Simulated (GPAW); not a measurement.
# Dielectric function and optical constants of BaZrO3, part 2 of 2

Aim: the dielectric function of BaZrO3, and the optical constants that follow from it.

GPAW 26.7.0; DFT, revPBE, plane-wave PAW (GPAW data sets), scalar-relativistic, RPA, optical limit.

So far. Step 2 (Ground state): There is a gap, 3.32 eV on this mesh (points off the mesh can give less), so no carriers' term is needed.

## 4. Dielectric function, RPA

Transitions between filled and empty bands, summed over the zone, give the optical response, so mesh, band count and broadening shape it.

The induced potential is part of this response.

This step: DFT, revPBE, plane-wave PAW (GPAW data sets), scalar-relativistic, RPA, optical limit (GPAW 26.7.0).

df.py reads:

```python
from gpaw.response.df import DielectricFunction

df = DielectricFunction('full.gpw', frequencies={'type': 'nonlinear', 'domega0': 0.03, 'omega2': 8},
                        ecut=80,
                        eta=0.1,
                        nbands=44,
                        txt='df.txt')
for direction in ['x']:
    df.get_dielectric_function(xc='RPA', direction=direction, filename=f'df_{direction}.csv')
```

Launch:

```bash
> OMP_NUM_THREADS=1 python df.py
```

Numbers of over 12 decimals in the logs are rounded to 6 here.

The log of the run:

```text
Using integrator: PointIntegrator
NonLinearFrequencyDescriptor(from 0.000 to 70.925 eV, 507 points)
Nonperiodic BCs:  [False False False]
Using integrator: PointIntegrator
NonLinearFrequencyDescriptor(from 0.000 to 70.925 eV, 507 points)
Nonperiodic BCs:  [False False False]

Calculating chi0 body with:
    Ground state adapter containing:
    Number of spins: 1
    Number of kpoints: 216
    Number of irreducible kpoints: 20
    Number of completely occupied states: 20
    Number of partially occupied states: 20

    Linear response parametrization:
    q_c: [0.0, 0.0, 0.0]
    Number of frequency points: 507
    Planewave cutoff: 80.0
    Number of bands: 44
    Number of planewaves: 123
    Broadening (eta): 0.1

Integrating chi0 body.

Symmetries of q_c:
    Direct symmetries (Uq -> q): 48
    Indirect symmetries (TUq -> q): 0
In total 48 allowed symmetries.

20 groups of equivalent kpoints. 90.740741% reduction.

Integral kind: spectral function

Calculating chi0 optical extensions with:
    Ground state adapter containing:
    Number of spins: 1
    Number of kpoints: 216
    Number of irreducible kpoints: 20
    Number of completely occupied states: 20
    Number of partially occupied states: 20

    Linear response parametrization:
    Number of frequency points: 507
    Planewave cutoff: 80.0
    Number of bands: 44
    Number of planewaves: 123
    Broadening (eta): 0.1
Integrating chi0 head and wings.

Symmetries of q_c:
    Direct symmetries (Uq -> q): 48
    Indirect symmetries (TUq -> q): 0
In total 48 allowed symmetries.

20 groups of equivalent kpoints. 90.740741% reduction.

Integral kind: spectral function wings
```

Run time: 19 s. Hardware: 1 thread of AMD EPYC 7R43, shared host; peak memory 0.62 GiB.

This step gave:

| Item | Value |
| --- | --- |
| electronic dielectric constant ε∞, mean over x, y and z (by symmetry where fewer were run) | 4.541 |
| centre of weight of the strongest loss peak in the window | 12.60 eV |

Some rows of df_x.csv (energy; Re and Im without local fields; Re and Im with them):

```text
0.000000, 4.789479, -0.000000, 4.541213, -0.000000
0.555532, 4.811818, 0.008128, 4.562077, 0.007590
1.143969, 4.887210, 0.017829, 4.632430, 0.016625
1.768324, 5.037776, 0.031272, 4.772634, 0.029075
2.431988, 5.313647, 0.054531, 5.028391, 0.050395
3.138794, 5.882207, 0.129372, 5.550209, 0.117734
3.893091, 6.712033, 0.867643, 6.310603, 0.772444
4.699832, 8.389811, 2.366375, 7.843781, 1.952169
5.564682, 6.146216, 3.189882, 5.940637, 2.973393
6.494155, 2.143118, 6.619987, 2.855657, 7.211842
7.495775, 5.219565, 4.925514, 4.721271, 4.678304
8.578281, 1.924496, 4.048582, 1.515300, 3.727862
9.751884, -0.683876, 4.910078, -0.501215, 4.922120
11.028587, -1.588817, 2.786492, -1.782057, 2.891635
12.422601, 0.096582, 0.845756, -0.245381, 0.869011
13.950874, 1.130071, 1.693765, 0.589847, 1.713650
15.633783, 2.009825, 1.882245, 1.184501, 1.057436
17.496047, 1.153335, 3.358839, 0.779078, 1.499885
19.567954, -1.859126, 2.197884, 0.839925, 1.378245
```

The Im ε, E ∥ x has structure finer than the step of the table below, so its rows give means over 0.5 eV, whole bins alone (the curve runs from 0 to 19.9 eV). Peaks (eV: height): 5.03: 4.96, 6.28: 7.78, 7.73: 6.91, 9.22: 6.15, 13.95: 1.71.

Sum at mesh points, not converged in k; values under the direct gap are tails of Lorentzian lines. The Im ε, E ∥ x by photon energy; means over each step:

```
photon energy (eV)  Im ε, E ∥ x
               0.5      0.00683
               1.0       0.0143
               1.5       0.0233
               2.0       0.0354
               2.5       0.0543
               3.0       0.0987
               3.5        0.385
               4.0        0.807
               4.5         1.41
               5.0         4.00
               5.5         3.21
               6.0         6.02
               6.5         6.89
               7.0         3.43
               7.5         5.02
               8.0         6.11
               8.5         3.92
               9.0         4.65
               9.5         5.40
              10.0         4.46
              10.5         3.93
              11.0         2.72
              11.5         1.55
              12.0         1.15
              12.5        0.768
              13.0        0.692
              13.5         1.25
              14.0         1.48
              14.5        0.996
              15.0         1.12
              15.5         1.07
              16.0         1.34
              16.5         1.19
              17.0         1.37
              17.5         1.49
              18.0         1.34
              18.5         1.34
              19.0         1.24
              19.5         1.41
```

The reflectivity at normal incidence, E ∥ x has structure finer than the step of the table below, so its rows give means over 0.5 eV, whole bins alone (the curve runs from 0 to 19.9 eV). Peaks (eV: height): 4.93: 26.7, 6.60: 32.7, 8.09: 31.9, 9.75: 33.2, 10.59: 39.7, 11.18: 43.9, 14.04: 13.9.

Sum at mesh points, not converged in k. Table of reflectivity at normal incidence, E ∥ x by photon energy; means over each step:

```
photon energy (eV)  reflectivity at normal incidence, E ∥ x (%)
               0.5                                         13.1
               1.0                                         13.3
               1.5                                         13.6
               2.0                                         14.1
               2.5                                         14.8
               3.0                                         15.9
               3.5                                         17.5
               4.0                                         19.0
               4.5                                         21.6
               5.0                                         24.8
               5.5                                         21.4
               6.0                                         28.9
               6.5                                         30.9
               7.0                                         18.6
               7.5                                         23.9
               8.0                                         30.1
               8.5                                         22.5
               9.0                                         23.0
               9.5                                         30.5
              10.0                                         30.6
              10.5                                         37.3
              11.0                                         39.2
              11.5                                         38.4
              12.0                                         30.6
              12.5                                         20.4
              13.0                                         5.01
              13.5                                         6.55
              14.0                                         11.6
              14.5                                         7.21
              15.0                                         5.84
              15.5                                         5.54
              16.0                                         7.45
              16.5                                         6.20
              17.0                                         7.09
              17.5                                         8.93
              18.0                                         8.28
              18.5                                         7.83
              19.0                                         6.63
              19.5                                         8.20
```

The Im ε, E ∥ x has structure finer than the step of the table below, so its rows give means over 0.5 eV, whole bins alone (the curve runs from 0 to 19.9 eV). Peaks (eV: height): without local fields 5.03: 5.56, 6.07: 8.10, 7.73: 7.12, 9.22: 6.54, 19.09: 4.00; with local fields 5.03: 4.96, 6.28: 7.78, 7.73: 6.91, 9.22: 6.15, 13.95: 1.71.

Sum at mesh points, not converged in k; values under the direct gap are tails of Lorentzian lines. Im ε, E ∥ x against photon energy; means over each step:

```
photon energy (eV)  without local fields  with local fields
               0.5               0.00732            0.00683
               1.0                0.0153             0.0143
               1.5                0.0250             0.0233
               2.0                0.0381             0.0354
               2.5                0.0588             0.0543
               3.0                 0.108             0.0987
               3.5                 0.428              0.385
               4.0                 0.910              0.807
               4.5                  1.67               1.41
               5.0                  4.54               4.00
               5.5                  3.48               3.21
               6.0                  6.64               6.02
               6.5                  6.16               6.89
               7.0                  3.13               3.43
               7.5                  5.23               5.02
               8.0                  6.25               6.11
               8.5                  4.14               3.92
               9.0                  5.10               4.65
               9.5                  5.70               5.40
              10.0                  4.51               4.46
              10.5                  3.81               3.93
              11.0                  2.64               2.72
              11.5                  1.52               1.55
              12.0                  1.14               1.15
              12.5                 0.754              0.768
              13.0                 0.737              0.692
              13.5                  1.29               1.25
              14.0                  1.48               1.48
              14.5                  1.18              0.996
              15.0                  1.44               1.12
              15.5                  1.64               1.07
              16.0                  2.10               1.34
              16.5                  2.20               1.19
              17.0                  2.80               1.37
              17.5                  3.23               1.49
              18.0                  3.29               1.34
              18.5                  3.53               1.34
              19.0                  3.56               1.24
              19.5                  2.53               1.41
```

The loss function −Im 1/ε at q → 0, E ∥ x has structure finer than the step of the table below, so its rows give means over 1 eV, whole bins alone (the curve runs from 0 to 19.9 eV). Peaks (eV: height): 12.6: 1.57, 14.3: 0.790, 18.7: 0.615.

Sum at mesh points, not converged in k; values under the direct gap are tails of Lorentzian lines. The loss function −Im 1/ε at q → 0, E ∥ x by energy loss; means over each step:

```
energy loss (eV)  loss function −Im 1/ε at q → 0, E ∥ x
               1                                 6.8e-4
               2                                0.00152
               3                                0.00419
               4                                 0.0183
               5                                 0.0591
               6                                 0.0759
               7                                  0.162
               8                                  0.164
               9                                  0.188
              10                                  0.212
              11                                  0.300
              12                                  0.759
              13                                  0.901
              14                                  0.609
              15                                  0.579
              16                                  0.489
              17                                  0.456
              18                                  0.534
              19                                  0.504
```

At chosen wavelengths:

```
wavelength (nm)     n      k  R (%)     1/α
           1550  2.14  0.003   13.2   47 µm
            633  2.20  0.008   14.0  6.5 µm
            532  2.23  0.010   14.5  4.1 µm
            450  2.28  0.015   15.3  2.4 µm
            405  2.34  0.022   16.1  1.5 µm
            365  2.43  0.061   17.3  477 nm
            193  2.38  1.534   30.9   10 nm
```

Below the direct gap, k and the depth come from the tails of the Lorentzian lines, not from transitions.

Rows near the edge hang on the gap, which this functional as a rule makes too small, and phonon-assisted absorption is left out.

## 5. What came out

- electronic dielectric constant ε∞, mean over x, y and z (by symmetry where fewer were run) (RPA): 4.54
- centre of weight of the strongest loss peak in the window, first axis: 12.6 eV

**Reading.** At this level (revPBE, RPA) BaZrO3 has ε∞ = 4.54 and n = 2.14 at 1550 nm. On the mesh the gap is 3.19 eV and the least direct gap 3.43 eV, so on this mesh the band edges lie at different points. Local fields change the static value along x from 4.79 to 4.54 (-5 %). Excitons and phonon-assisted transitions are missing; revPBE gaps are as a rule too small, which pulls the onset down and ε∞ up. Spin-orbit coupling is left out although heavy atoms are present. In this version of GPAW the matrix elements of the optical limit are incomplete, which can lower ε − 1 by up to a tenth where first-row anions or d states rule, and shift it by more in d metals. The sum runs over mesh points 0.25 Å⁻¹ apart with no interpolation, so peaks are partly noise of the mesh and static values carry its error.

[Machine, clock and banner lines and Python warnings are left out of the logs.]

[Logs are printed without paths, hosts, clocks, repeated set-up lines and the standing remarks that a program may print on its own settings, such as how far it seeks lower states.]

[Hosts, paths, dates, database ids (printed as entryN), source tags and the programs' standing remarks are cut or masked in the printed files.]
